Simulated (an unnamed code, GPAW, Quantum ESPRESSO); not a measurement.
# Monolayer T-VS2: surface electronic structure, part 2 of 9

Wanted: the bands by layer, the work function or ionisation potential, and valence spectra of monolayer T-VS2.

unnamed code, Quantum ESPRESSO 7.5 and GPAW 26.7.0; DFT, LDA, plane-wave PAW, default files, scalar-relativistic (the session's first sound run).

So far. Step 2 (The crystal that the slab is cut from): At this lattice the functional leaves a pressure of -8.6 GPa, which narrows the bands against the functional's own equilibrium. At the Fermi level the DOS is 2.96 states/eV a cell, and on the broadened curves V 3d holds 77 % of the total there.

### 3. Relaxing the atoms

System of this step: VS2. The cell holds 3 atoms: 2 S and 1 V. Cell: a = 3.270 Å, b = 3.270 Å, c = 17.840 Å, α = 90.0°, β = 90.0°, γ = 120.0°. It derives from VS2. How the cell was made: sheets cut from a layered crystal; 1 sheet. Regions: L1, 1 atom (1 S); L2, 1 atom (1 V); L3, 1 atom (1 S). Vacuum lies along c.

Levels and vacuum steps follow bond lengths, so the atoms are relaxed first. A dispersion term is on. Its parameters are those fitted for PBE, a rough choice beside LDA, which binds strongly by itself.

Input file input.yaml:

```yaml
crystal:
  lattice:
    - [3.269665228, 0.0, 0.0]
    - [-1.634832614, 2.831613149, 0.0]
    - [0.0, 0.0, 17.8404779263]
  atoms:
    - { symbol: S, position: [0.333333333, 0.666666667, 0.579607675] }
    - { symbol: V, position: [0.0, 0.0, 0.5], spin: 2.0 }
    - { symbol: S, position: [0.666666667, 0.333333333, 0.420392325] }
magnetization:
  spin_polarized: true
kpoints:
  mp_grid: { grid: [12, 12, 1] }
scf:
  occupations: { method: fermi_dirac, width: 0.05 }
  n_extra_bands: 8
hamiltonian:
  xc: lda
  pseudopotentials: { kind: paw }
  dispersion: d3bj
output:
  forces: true
  write_potential: true
  volumetric_format: []
relax:
  f_tol: 0.03
  max_steps: 45
  cell: { fix: [c, alpha, beta] }
```

Command:

```sh
dft run input.yaml --threads 4 --pin off --max-ram 12288MiB --backend cpu --events-out ev --progress --plain --runs-dir out
```

Numbers of over 12 decimals in the logs are rounded to 6 here.

What it wrote:

```text
Warning: the engine holds no damping parameters fitted to this dispersion correction and functional, so the run takes those fitted to pbe (hamiltonian.dispersion, under Limitations)
[...]
Crystal: 3 atoms, lattice volume = 165.175 Å³
Basis set: ecut = 420 eV, 3299 PW (Γ)
Bands: 21, of which v1, the nominal top of the filled ones, is band 13 counted from 1 (12 counted from 0)
Symmetry: 12 space group operations
[...]
k-points: 19 of 144
[...]
Starting moments: Σ|m| = 2 μB on 1 of 3 sites
[...]
SCF iter   1: F=—  HF=-4603.604762 eV  |F-HF|=—  |Δ(HF+E_count)|=         —  Δρ=3.26e-2 (↑3.26e-2 ↓1.50e-2)  dr2=2.76e0  dr2_m=4.21e-1  M=1.000 μB ∫|m|=1.513 μB  β_m=0.30  ethr=3.10e-3  ⟨swp⟩=9.5  Hψ=5435  notcnv=0  defer=9
[...]
spin=Collinear: LDOS preconditioning applied to the charge; magnetization (m = ρ↑ − ρ↓) channel mixes plain (no charge-response kernel on spin).
SCF iter   2: F=—  HF=-4602.826607 eV  |F-HF|=—  |Δ(HF+E_count)|=   7.78e-1  Δρ=1.86e-2 (↑1.86e-2 ↓9.45e-3)  dr2=6.68e-1  dr2_m=1.84e-1  M=1.006 μB ∫|m|=1.523 μB  β_m=0.44  ethr=3.10e-3  ⟨swp⟩=2.7  Hψ=1632  notcnv=0  defer=108
[...]
SCF iter  17: F=-4602.910423 eV  HF=-4602.910423 eV  |F-HF|=3.64e-12  |Δ(HF+E_count)|=  9.09e-13  Δρ=2.09e-8 (↑1.67e-8 ↓2.09e-8)  dr2=4.09e-12  dr2_m=1.39e-14  M=-0.000 μB ∫|m|=0.000 μB  ethr=1.00e-12  ⟨swp⟩=4.8  Hψ=3178  notcnv=0
WARN: the starting moments were not kept: the SCF closed with an absolute magnetisation of 1.2e-6 μB, where they sum to 2 μB in size (1 site). That is at most 0.1 of that sum. Measured as dr2_m measures the in/out step, that magnetisation stands 9.0e-13 eV from none, at or under the dr2_threshold of 1.0e-7 eV: it is no larger than a step whose dr2_m would equal this threshold. The system may hold no moment; this SCF  [...]
SCF 1 converged in 17 iterations: F = -4602.910423 eV  dr2 = 4.09e-12
[...]
relax step   1: F+E_penalty+E_count = -4602.91042308 eV  Δ(F+E_penalty+E_count) = +0.000e0 eV  max|allowed force component| = 4.562e-1 eV/Å  Δτ_max = 0.0000 Å  P = -3.410 GPa  Ω = 165.175 Å³  fix = [c, alpha, beta]  reactions: c -1.264 GPa  (17 SCF iters, accepted)
Crystal: 3 atoms, lattice volume = 149.464 Å³
Basis set: ecut = 420 eV, 2915 PW (Γ)
[...]
Starting moments: Σ|m| = 2 μB on 1 of 3 sites; this step starts from the density that it was given
[...]
iter 1 solved again at ethr=1.99e-4 eV; its pass at ethr=3.10e-3 eV (dr2=4.99e-2 eV) is discarded
[...]
SCF iter  12: F=-4603.180674 eV  HF=-4603.180674 eV  |F-HF|=1.82e-11  |Δ(HF+E_count)|=  9.50e-10  Δρ=6.11e-8 (↑4.15e-8 ↓6.11e-8)  dr2=7.00e-12  dr2_m=2.91e-12  M=-0.000 μB ∫|m|=0.000 μB  ethr=1.00e-12  ⟨swp⟩=5.5  Hψ=3677  notcnv=0
the starting moments were not kept: the SCF closed with an absolute magnetisation of 1.6e-5 μB, where they sum to 2 μB in size (1 site). That is at most 0.1 of that sum. Measured as dr2_m measures the in/out step, that magnetisation stands 1.3e-10 eV from none, at or under the dr2_threshold of 3.0e-7 eV: it is no larger than a step whose dr2_m would equal this threshold.
SCF 2 converged in 12 iterations: F = -4603.180674 eV  dr2 = 7.00e-12
relax step   2: F+E_penalty+E_count = -4603.18067414 eV  Δ(F+E_penalty+E_count) = -2.703e-1 eV  max|allowed force component| = 4.708e-1 eV/Å  Δτ_max = 0.0579 Å  P = -1.759 GPa  Ω = 149.464 Å³  energy of the carried Pulay correction = +1.044e-3 eV  fix = [c, alpha, beta]  reactions: c -1.496 GPa  (12 SCF iters, dr2 threshold 3.00e-7 eV, accepted)
Crystal: 3 atoms, lattice volume = 142.324 Å³
Basis set: ecut = 420 eV, 2759 PW (Γ)
[...]
SCF iter  11: F=-4603.198367 eV  HF=-4603.198367 eV  |F-HF|=0.00e0  |Δ(HF+E_count)|=   1.30e-9  Δρ=2.03e-7 (↑2.03e-7 ↓1.72e-7)  dr2=8.69e-11  dr2_m=2.79e-11  M=-0.000 μB ∫|m|=0.000 μB  ethr=5.75e-12  ⟨swp⟩=6.4  Hψ=4220  notcnv=0
[...]
SCF 3 converged in 11 iterations: F = -4603.198367 eV  dr2 = 8.69e-11
relax step   3: F+E_penalty+E_count = -4603.19836736 eV  Δ(F+E_penalty+E_count) = -1.769e-2 eV  max|allowed force component| = 5.733e-1 eV/Å  Δτ_max = 0.0336 Å  P = +1.406 GPa  Ω = 142.324 Å³  energy of the carried Pulay correction = +1.553e-3 eV  fix = [c, alpha, beta]  reactions: c +1.861 GPa  (11 SCF iters, dr2 threshold 3.00e-7 eV, accepted)
[...]
relax step   4: F+E_penalty+E_count = -4603.21870388 eV  Δ(F+E_penalty+E_count) = -2.034e-2 eV  max|allowed force component| = 5.082e-2 eV/Å  Δτ_max = 0.0308 Å  P = -0.089 GPa  Ω = 143.677 Å³  energy of the carried Pulay correction = +1.455e-3 eV  fix = [c, alpha, beta]  reactions: c -0.172 GPa  (8 SCF iters, dr2 threshold 3.00e-7 eV, accepted)
[...]
relax step   5: F+E_penalty+E_count = -4603.21886331 eV  Δ(F+E_penalty+E_count) = -1.594e-4 eV  max|allowed force component| = 2.677e-3 eV/Å  Δτ_max = 0.0037 Å  P = +0.005 GPa  Ω = 143.766 Å³  energy of the carried Pulay correction = +1.448e-3 eV  fix = [c, alpha, beta]  reactions: c +0.005 GPa  (7 SCF iters, dr2 threshold 1.61e-7 eV, accepted)
[...]
SCF iter   7: F=-4603.218106 eV  HF=-4603.218106 eV  |F-HF|=1.82e-12  |Δ(HF+E_count)|=  4.91e-11  Δρ=3.74e-8 (↑2.98e-8 ↓3.74e-8)  dr2=5.31e-12  dr2_m=9.92e-13  M=-0.000 μB ∫|m|=0.000 μB  ethr=1.00e-12  ⟨swp⟩=6.7  Hψ=4072  notcnv=0
[...]
SCF 6 converged in 7 iterations: F = -4603.218106 eV  dr2 = 5.31e-12
relax step   6: F+E_penalty+E_count = -4603.21810565 eV  Δ(F+E_penalty+E_count) = +7.577e-4 eV  max|allowed force component| = 2.921e-3 eV/Å  Δτ_max = 0.0000 Å  P = -0.000 GPa  Ω = 143.766 Å³  fix = [c, alpha, beta]  reactions: c +0.001 GPa  stress off target by 8.32e-4 GPa on what of the cell is left free  SCF on the basis re-selected at this cell (its energy is not comparable with the rows above)  (7 SCF iters)
basis re-selected at this cell: Δ(F+E_penalty+E_count) = +7.577e-4 eV, ΔP = -0.006 GPa vs the last step (what re-selecting the basis moved, of the pressure what is left beyond the Pulay correction that the steps carried, after the strain that the cell walked since its last selection, with what the two solves' SCF thresholds leave and, on support functions, any second-order correction that the steps lacked; it is no m [...]
WARN: The output density's exchange-correlation potential varies sharply where the density is thin. Do not read a vacuum level from v_tot or v_xc, or from such a field of the output density. On a cell that repeats whose density bears no net charge and no dipole along the vacuum's axis use v_es (v_loc + v_h of the components); under efield.dipole_correction with no amplitude use v_es + v_field, which holds any externa [...]
SCF converged after 7 iterations
Magnetization: -0.0000 μB (12.5000 up, 12.5000 down)
Absolute magnetization: 0.0000 μB (∫|ρ↑−ρ↓|, with the PAW one-centre terms)
[...]
Per-site moments (μB) at R_I (Å): [(3.251529577983503e-7, 0.946702), (-7.725836999258707e-6, 0.946702), (3.2515295783982025e-7, 0.946702)]
Free energy (F): -4603.218106 eV
[...]
Internal energy: -4603.199128 eV  (E = F + TS)
E sigma→0 (E₀):  -4603.208617 eV
Entropy (-TS):   -0.018978 eV (-6.326 meV/atom)
Fermi energy:    -0.484806 eV
[...]
--- Forces (eV/Å), atoms counted from 1 ---
  atom   1  S      0.00000000     0.00000000     0.00292067
  atom   2  V      0.00000000     0.00000000     0.00000000
  atom   3  S     -0.00000000    -0.00000000    -0.00292067
  max |Σ_I F_I| component: 0.00e0 eV/Å
--- Stress (GPa, compression-positive) ---
       -0.000832       0.000000      -0.000000
        0.000000      -0.000832       0.000000
       -0.000000       0.000000       0.001011
  P = ⅓ Tr σ = -0.0002 GPa (-0.002 kbar)
--- Band table (eV; the first three rows and the last of 38) ---
  k-point 0 ↑: bands = [... 9 lower, -2.8762, -0.4695, -0.4695, -0.4540, 0.4906, 0.4906, 3.4218, 3.4218, ... 4 higher]
  k-point 1 ↑: bands = [... 9 lower, -2.4107, -1.0381, -0.7834, -0.4757, 0.5636, 0.7406, 2.9976, 3.3207, ... 4 higher]
  k-point 2 ↑: bands = [... 9 lower, -2.4628, -1.9748, -1.2449, -0.5858, 0.6935, 1.0127, 2.3632, 3.1568, ... 4 higher]
  k-point 18 ↓: bands = [... 9 lower, -4.0875, -3.4406, -3.4406, 0.7137, 0.7137, 0.8038, 2.6914, 2.6914, ... 4 higher]
--- Relaxed structure (5 steps of the walk, 5 accepted, 1 SCFs on fresh bases) ---
  F+E_penalty+E_count = -4603.21810565 eV   max|allowed force component| = 2.921e-3 eV/Å   (the final SCF, on the basis selected at the relaxed cell)
  cell:  # Å, volume = 143.7661 Å³
    - [3.050420, 0.0, 0]
    - [-1.525210, 2.641741, 0]
    - [0, 0, 17.8404779263]
  atoms:
    - { symbol: S, position: [0.333333, 0.666667, 0.582485] }
    - { symbol: V, position: [0, 0, 0.5] }
    - { symbol: S, position: [0.666667, 0.333333, 0.417515] }
```

Wall time 15 s (4 threads of Arm Neoverse V1, shared host); peak memory 0.52 GiB; 56 s of CPU time.

The steps of the relaxation:

```tsv
step	energy less that of the first step (eV)	largest force component (eV/Å)	pressure (GPa)	volume (Å³)
1	0.0000	0.4562	-3.41	165.17
2	-0.2703	0.4708	-1.76	149.46
3	-0.2879	0.5733	1.41	142.32
4	-0.3083	0.0508	-0.09	143.68
5	-0.3084	0.0027	0.01	143.77
6*	-0.3077	0.0029	0.00	143.77
```

Relaxation steps marked * repeat the geometry before them on a plane-wave basis chosen anew for their cell, so energy and pressure can jump there.

The run keeps the 12 symmetry operations that it works with, so distortions that break them were not tested.

```tsv
cell as run	before	after	change
a (Å)	3.270	3.050	-6.7 %
b (Å)	3.270	3.050	-6.7 %
```

The atoms that moved most (Å, along periodic axes as changes of fractional coordinates times the final cell, across vacuum about the mean position):

```tsv
atom	dx	dy	dz	length
S1	0.000	0.000	0.051	0.051
S3	0.000	0.000	-0.051	0.051
```

The relaxed structure:

```xyz
3
Lattice="3.0504 0.0000 0.0000 -1.5252 2.6417 0.0000 0.0000 0.0000 17.8405" Properties=species:S:1:pos:R:3
S     0.0000    1.7612   10.3918
V     0.0000    0.0000    8.9202
S     1.5252    0.8806    7.4487
```

Numbers from this step:

- free energy: -4603.2181 eV
- energy at zero smearing: -4603.2086 eV
- smearing term TS: 0.01898 eV
- Fermi energy: -0.4848 eV
- pressure: -2.18e-4 GPa
- work function, upper face: 5.689 eV
- work function, lower face: 5.689 eV

The relaxation ends with a largest force component of 0.0029 eV/Å. No moment survives the cycle: this start ends non-magnetic.

### 4. Bands by layer

The main run: bands along the zone's path, the projected DOS and the planar potential.

Input file input.yaml:

```yaml
crystal:
  lattice:
    - [3.0504200348, 0.0, 0.0]
    - [-1.5252100174, 2.6417412424, 0.0]
    - [0.0, 0.0, 17.8404779263]
  atoms:
    - { symbol: S, position: [0.3333333333, 0.6666666667, 0.5824845233] }
    - { symbol: V, position: [0.0, 0.0, 0.5], spin: 2.0 }
    - { symbol: S, position: [0.6666666667, 0.3333333333, 0.4175154767] }
magnetization:
  spin_polarized: true
kpoints:
  mp_grid: { grid: [18, 18, 1] }
scf:
  occupations: { method: fermi_dirac, width: 0.05 }
  n_extra_bands: 8
hamiltonian:
  xc: lda
  pseudopotentials: { kind: paw }
output:
  forces: true
  write_potential: true
  volumetric_format: []
  efg: { contact_densities: true }
  dos:
    projected: true
    de: 0.05
    e_range: [-30, 12]
    method: { smearing: { sigma: 0.15, scheme: gaussian } }
  eigenstates:
    kpoints:
      - [0.33333333, 0.33333333, 0.0]
      - [0.31666667, 0.31666667, 0.0]
      - [0.3, 0.3, 0.0]
      - [0.28333333, 0.28333333, 0.0]
      - [0.26666667, 0.26666667, 0.0]
      - [0.25, 0.25, 0.0]
      # [... 40 more points ...]
      - [0.36666667, 0.26666667, 0.0]
      - [0.35, 0.3, 0.0]
    e_range: [-8.0, 4.0]
    unfold:
      supercell_matrix: [[1, 0, 0], [0, 1, 0], [0, 0, 1]]
      layers:
        axis: 3
        edges: [0.193306, 0.438136, 0.466369, 0.533631, 0.561863, 0.806694]
```

What it wrote:

```text
[...]
Crystal: 3 atoms, lattice volume = 143.766 Å³
Basis set: ecut = 420 eV, 2783 PW (Γ)
Bands: 21, of which v1, the nominal top of the filled ones, is band 13 counted from 1 (12 counted from 0)
Symmetry: 12 space group operations
[...]
k-points: 37 of 324
[...]
Starting moments: Σ|m| = 2 μB on 1 of 3 sites
[...]
SCF iter   1: F=—  HF=-4604.045042 eV  |F-HF|=—  |Δ(HF+E_count)|=         —  Δρ=6.01e-2 (↑6.01e-2 ↓2.94e-2)  dr2=3.23e0  dr2_m=2.30e0  M=0.127 μB ∫|m|=0.184 μB  β_m=0.30  ethr=3.10e-3  ⟨swp⟩=10.3  Hψ=11509  notcnv=0  defer=16
[...]
SCF iter  14: F=-4602.249815 eV  HF=-4602.249815 eV  |F-HF|=3.37e-11  |Δ(HF+E_count)|=   1.35e-9  Δρ=5.19e-8 (↑5.19e-8 ↓3.46e-8)  dr2=1.87e-11  dr2_m=1.21e-13  M=0.122 μB ∫|m|=0.134 μB  ethr=1.00e-12  ⟨swp⟩=5.9  Hψ=6844  notcnv=0
SCF 1 converged in 14 iterations: F = -4602.249815 eV  dr2 = 1.87e-11
[...]
NSCF: frozen V_eff on 48 k-points
SCF converged after 14 iterations
Magnetization: 0.1221 μB (12.5610 up, 12.4390 down)
Absolute magnetization: 0.1340 μB (∫|ρ↑−ρ↓|, with the PAW one-centre terms)
[...]
Per-site moments (μB) at R_I (Å): [(0.000370897, 0.946702), (0.093502, 0.946702), (0.000370897, 0.946702)]
Free energy (F): -4602.249815 eV
[...]
Internal energy: -4602.227024 eV  (E = F + TS)
E sigma→0 (E₀):  -4602.238420 eV
Entropy (-TS):   -0.022791 eV (-7.597 meV/atom)
Fermi energy:    -0.458688 eV
[...]
--- Forces (eV/Å), atoms counted from 1 ---
  atom   1  S      0.00000000    -0.00000000     0.12110227
  atom   2  V      0.00000000     0.00000000     0.00000000
  atom   3  S     -0.00000000     0.00000000    -0.12110227
  max |Σ_I F_I| component: 2.10e-30 eV/Å
[...]
atom   1  S  V_zz =    -6.001605   η = 0.0000   by run symmetry: allowed
[...]
atom   2  V  V_zz =    -5.595370   η = 0.0000   by run symmetry: allowed
[...]
atom   3  S  V_zz =    -6.001605   η = 0.0000   by run symmetry: allowed
[...]
--- Band table (eV; the first three rows and the last of 74) ---
  k-point 0 ↑: bands = [... 9 lower, -2.8858, -0.5076, -0.5076, -0.4921, 0.4841, 0.4841, 3.4057, 3.4057, ... 4 higher]
  k-point 1 ↑: bands = [... 9 lower, -2.5877, -0.7671, -0.6649, -0.5023, 0.5141, 0.6129, 3.1966, 3.3571, ... 4 higher]
  k-point 2 ↑: bands = [... 9 lower, -2.2961, -1.4316, -0.9744, -0.5337, 0.5817, 0.8351, 2.7416, 3.2448, ... 4 higher]
  k-point 36 ↓: bands = [... 9 lower, -4.0861, -3.4320, -3.4320, 0.7524, 0.7524, 0.8646, 2.7181, 2.7181, ... 4 higher]
```

Elapsed: 12 s, on 4 threads; peak memory 0.57 GiB.

Numbers from this step:

```
free energy                                    : -4602.2498 eV
energy at zero smearing                        : -4602.2384 eV
smearing term TS                               : 0.02279 eV
Fermi energy                                   : -0.4587 eV
magnetization                                  : 0.1221 μB
absolute magnetization                         : 0.1340 μB
site moments                                   : 3.71e-4, 0.09350, 3.71e-4 μB
share of occupied states in no projected shell : 0.013 of the occupied states in the window
DOS at the Fermi level                         : 2.518 states/eV/cell
work function, upper face                      : 5.665 eV
work function, lower face                      : 5.665 eV
```

A(k,E), total, spin up over k along the path and E. Zero: Fermi level.

Ten even steps from '_' (0.0 eV⁻¹) to '@' (4.9 eV⁻¹), each cell a mean:
```
++..________..++**==..______..--..__::--..________--..__..++
__::--::::----..________________::--..______________::--::__
______::::..________________________________..::::..________
..--------------....__________::--====##++==--::--==++**==..
@@##++--------==++++**##**##**++----::....::::::::::....++@@
____..--==::__________________________________________--::__
__________::----------**@@##==--::________________::--______
__________________..++==..--**--::----..________::..________
______________..::==::______..::------++**##**++..__________
__________..----..--__________--==--..__________::__________
________::::__::**----::__::----::__::--..________::________
____..--....**==..::::==%%==----++==--::----------====::____
####++..==++..::::__..==--==..____::__..----------::::==**##
----==%%==__....__..--______::::__....______......==++==----
____::::::--::__::::__________..--__::..----::::::::::--..__
__::..____====--..________________----++________________::__
++::..--**--::::..______________..--------::________....--**
++****==..______..--::______::--::____..--..--------::..--==
____________________..------..__________..--________..--..__
____________________________________________--------::______
____________________________________________________________
____________________________________________________________
```
Columns: k along the path (Å⁻¹) from 0 to 3.25; rows upwards: E (eV) from -7.7 to 3.28.

A(k,E), total, spin dn over k along the path and E. Zero: Fermi level.

Ten even steps from '0' (0.0 eV⁻¹) to '9' (5.5 eV⁻¹), each cell a mean:
```
510000045310001210220000021025
023222210000000022000000001210
000231000000000000000132321000
232212333210000234565433344653
766422334456665332100000000047
000232000000000000000000001310
000001233337974320000000022000
000000000152025313321000200000
000000013310001123335655000000
000001321300000333100000200000
000021035232013210131000020000
001201631334643343323333344200
664145022013231002012333322456
333740110120001200100011235333
002112202100000130213222211200
021003530000000003340000000020
521353221000000013323200001235
355300001320002310012022222133
000000000002221000000200001300
000000000000000000000032331000
000000000000000000000000000000
000000000000000000000000000000
```
Columns: k along the path (Å⁻¹) from 0 to 3.25; rows upwards: E (eV) from -7.7 to 3.28.

A(k,E), top over k along the path and E. Zero: Fermi level.

Ten even steps from '0' (0.00 eV⁻¹) to '9' (2.49 eV⁻¹), each cell a mean:
```
300000045310001310120000021013
012112210000000022000000001210
000110000000000000000000000000
000000111110001333332100000110
332222234469997421100000000013
000111000000100000000000000100
000000111113332110000000011000
000000000031013111210000200000
000000013310001122335665000000
000002431300000354200000300000
000032036332024320341000030000
002412641113631243224443455300
775155121002121002012222323567
555950110120001101100011135455
113223201100000120323222212311
031004430000000002350000000020
721363221000000013334310011237
476410001320002320013144443244
000000000012231000001300002310
000000000000000000000033342000
000000000000000000000000000000
000000000000000000000000000000
```
Columns: k along the path (Å⁻¹) from 0 to 3.25; rows upwards: E (eV) from -7.7 to 3.28.

[end of part 2 of 9]

[Logs are printed without paths, hosts, clocks, repeated set-up lines and the standing remarks that a program may print on its own settings, such as how far it seeks lower states.]

[Hosts, paths, dates, database ids (printed as entryN), source tags and the programs' standing remarks are cut or masked in the printed files.]

[Maps of the electrostatic potential energy from the unnamed code leave out the sawtooth potential of an applied field or a dipole correction, so their vacuum need not be flat; work functions include it.]
